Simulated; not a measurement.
# The (001) face of LiPb (slab Li2Pb3): surface electronic structure, part 2 of 2

Aim: the bands that angle-resolved photoemission would see on the (001) face of LiPb (slab Li2Pb3), and the vacuum level.

DFT, PBEsol, plane-wave PAW, default files, scalar-relativistic (the session's first sound run).

So far, work function, upper face (eV): step 2 (relaxation) 4.10.

### 3. Bands by layer (continued)

Regions along c: top from 11.9 to 18.1 Å, middle from 9.7 to 11.4 Å. The top region's edge passes close to a layer, so the weights are only a guide.

States with weight above 0.08 nearest the zero at M of the zone, within the window kept, -8.0 to 2.5 eV (levels that the program groups as degenerate share a row):

```
E (eV)  weight, total  weight, top  weight, middle
 -7.27           1.00         0.23            0.42
 -6.52           1.00         0.49            0.01
 -5.71           1.00         0.31            0.32
 -2.58           2.00         0.41            0.88
 -1.32           2.00         0.96            0.02
 -0.39           2.00         0.71            0.51
  0.22           1.00         0.34            0.13
  2.40           1.00         0.05            0.73
```

States with weight above 0.08 nearest the zero at Γ of the zone, within the window kept, -8.0 to 2.5 eV (levels that the program groups as degenerate share a row):

```
E (eV)  weight, total  weight, top  weight, middle
 -2.98           1.00         0.34            0.14
 -0.88           1.00         0.47            0.05
  1.46           1.00         0.34            0.17
  2.41           2.00         0.42            0.85
```

States with weight above 0.08 nearest the zero at X of the zone, within the window kept, -8.0 to 2.5 eV (levels that the program groups as degenerate share a row):

```
E (eV)  weight, total  weight, top  weight, middle
 -7.22           1.00         0.32            0.29
 -3.75           1.00         0.16            0.55
 -2.76           1.00         0.49            0.01
 -2.35           1.00         0.38            0.21
 -1.74           1.00         0.34            0.13
  0.80           1.00         0.46            0.07
```

The largest force component on a free atom is 0.013 eV/Å, so the atoms are at rest for these settings too. The work function differs by 0.08 eV from that of the relaxation's coarser mesh, a measure of the mesh error. At the Fermi level the DOS is 2.27 states/eV a cell, and on the broadened curves Pb 6p holds 88 % of the total there.

### 4. With spin–orbit coupling

This step: DFT, PBEsol, plane-wave PAW, default files, with spin-orbit coupling.

Spin–orbit coupling splits and shifts levels of heavy atoms, so the bands are solved again with spinors.

File input.yaml:

```yaml
crystal:
  lattice:
    - [3.5418427564, 0.0, 0.0]
    - [0.0, 3.5418427564, 0.0]
    - [0.0, 0.0, 21.0836855128]
  atoms:
    - { symbol: Pb, position: [1.0, 1.0, 0.6587419715] }
    - { symbol: Li, position: [0.5, 0.5, 0.5754656831] }
    - { symbol: Pb, position: [1.0, 1.0, 0.5] }
    - { symbol: Li, position: [0.5, 0.5, 0.4245343169] }
    - { symbol: Pb, position: [1.0, 1.0, 0.3412580285] }
kpoints:
  mp_grid: { grid: [10, 10, 1] }
  band_path:
    path: [[0.5, 0.5, 0.0], [0.0, 0.0, 0.0], [0.5, 0.0, 0.0], [0.5, 0.5, 0.0]]
    npoints: 20
scf:
  occupations: { method: fermi_dirac, width: 0.05 }
  n_extra_bands: 16
hamiltonian:
  xc: pbesol
  pseudopotentials: { kind: paw_fr }
output:
  forces: true
  write_potential: true
  volumetric_format: []
  fatbands: true
magnetization:
  noncollinear: true
  spin_orbit: true
```

Command:

```console
dft run input.yaml --threads 2 --pin off --max-ram 4096MiB --backend cpu --events-out ev --progress --plain --runs-dir out
```

Run time: 65 s. Hardware: 2 threads of AMD EPYC 9R45, shared host; peak memory 1.4 GiB.

This step gave:

* free energy: -35784.7400 eV
* energy at zero smearing: -35784.7307 eV
* smearing term TS: 0.01857 eV
* Fermi energy: 1.824 eV
* work function, upper face: 3.858 eV
* work function, lower face: 3.858 eV

Electronic bands along the path, in eV, zero at the Fermi level; # counts the bands kept:

```
  point     #5     #6     #7     #8     #9    #10    #11    #12
      M  -2.09  -2.09  -1.57  -1.57  -1.05  -1.05  -0.02  -0.02
halfway  -0.64  -0.64  -0.50  -0.50   0.36   0.36   0.64   0.64
      Γ   0.74   0.74   2.02   2.02   2.69   2.69   2.85   2.85
halfway  -0.90  -0.90  -0.07  -0.07   0.23   0.23   1.85   1.85
      X  -2.81  -2.81  -1.76  -1.76   0.58   0.58   2.98   2.98
halfway  -2.15  -2.15  -1.01  -1.01  -0.07  -0.07   0.89   0.89
      M  -2.09  -2.09  -1.57  -1.57  -1.05  -1.05  -0.02  -0.02
```

The two runs compared:

```
                      quantity  this run  base run  difference
work function, upper face (eV)    3.8577    4.0194      -0.162
work function, lower face (eV)    3.8577    4.0194      -0.162
```

The two runs differ clearly in the work function, upper face: 3.86 eV against 4.02 eV.

### 5. Spin texture

Spinor states on a small grid round the zone centre. With an inversion centre and no moments every level is a pair of opposite spins, so no net spin is expected.

Edit input.yaml of step 4 so:

```diff
@@ -14,4 +14,13 @@
   band_path:
-    path: [[0.5, 0.5, 0.0], [0.0, 0.0, 0.0], [0.5, 0.0, 0.0], [0.5, 0.5, 0.0]]
-    npoints: 20
+    path:
+      - [-0.1409254, -0.1409254, 0.0]
+      - [-0.1056941, -0.1409254, 0.0]
+      - [-0.0704627, -0.1409254, 0.0]
+      - [-0.0352314, -0.1409254, 0.0]
+      - [0.0, -0.1409254, 0.0]
+      - [0.0352314, -0.1409254, 0.0]
+      # [... 73 more points ...]
+      - [0.1056941, 0.1409254, 0.0]
+      - [0.1409254, 0.1409254, 0.0]
+    npoints: 1
 scf:
```

Elapsed: 80 s, on 2 threads; peak memory 1.7 GiB; 2.7 min of CPU time.

The spin that the program lists for each member of a degenerate pair is arbitrary, and the pair's sum vanishes, so no texture is drawn.

### 6. Outcome

```json
{"work function": "4.02 eV"}
```

The Fermi level of the (001) face of LiPb (slab Li2Pb3) lies 4.02 eV below the vacuum. These regions are too coarse for a count of the upper face's surface states. At 21.2 eV the valence spectrum has its highest listed peaks within 10.8 eV at 0.8 eV (Pb 6p), 1.9 eV (Pb 6p) and 8.2 eV (Pb 6s). At 1486.7 eV the valence spectrum has its highest listed peaks within 13 eV at 0.8 eV (Pb 6p), 1.9 eV (Pb 6p) and 8.2 eV (Pb 6s), and the deeper Pb 5d line at 16.6 eV is higher still (without the spin–orbit splitting that a measurement shows). The shell named is the one with most of the intensity, cross sections included, not always the one with most states there. With spin-orbit coupling on, the work function moves from 4.02 to 3.86 eV. Semilocal functionals put filled localised shells such as Pb 5d too near the top of the filled states. Small or evenly spaced maxima in the DOS and spectra can be ripples of the k-mesh or the slab's few quantum-well levels. The slab's own atoms span 6.7 Å, so bulk bands appear as a few quantum-well levels, and states of the two faces can mix.

[Logs are printed without paths, hosts, clocks, repeated set-up lines and the standing remarks that a program may print on its own settings, such as how far it seeks lower states.]

[Hosts, paths, dates, database ids (printed as entryN), source tags and the programs' standing remarks are cut or masked in the printed files.]

[Maps of the electrostatic potential energy from the program leave out the sawtooth potential of an applied field or a dipole correction, so their vacuum need not be flat; work functions include it.]
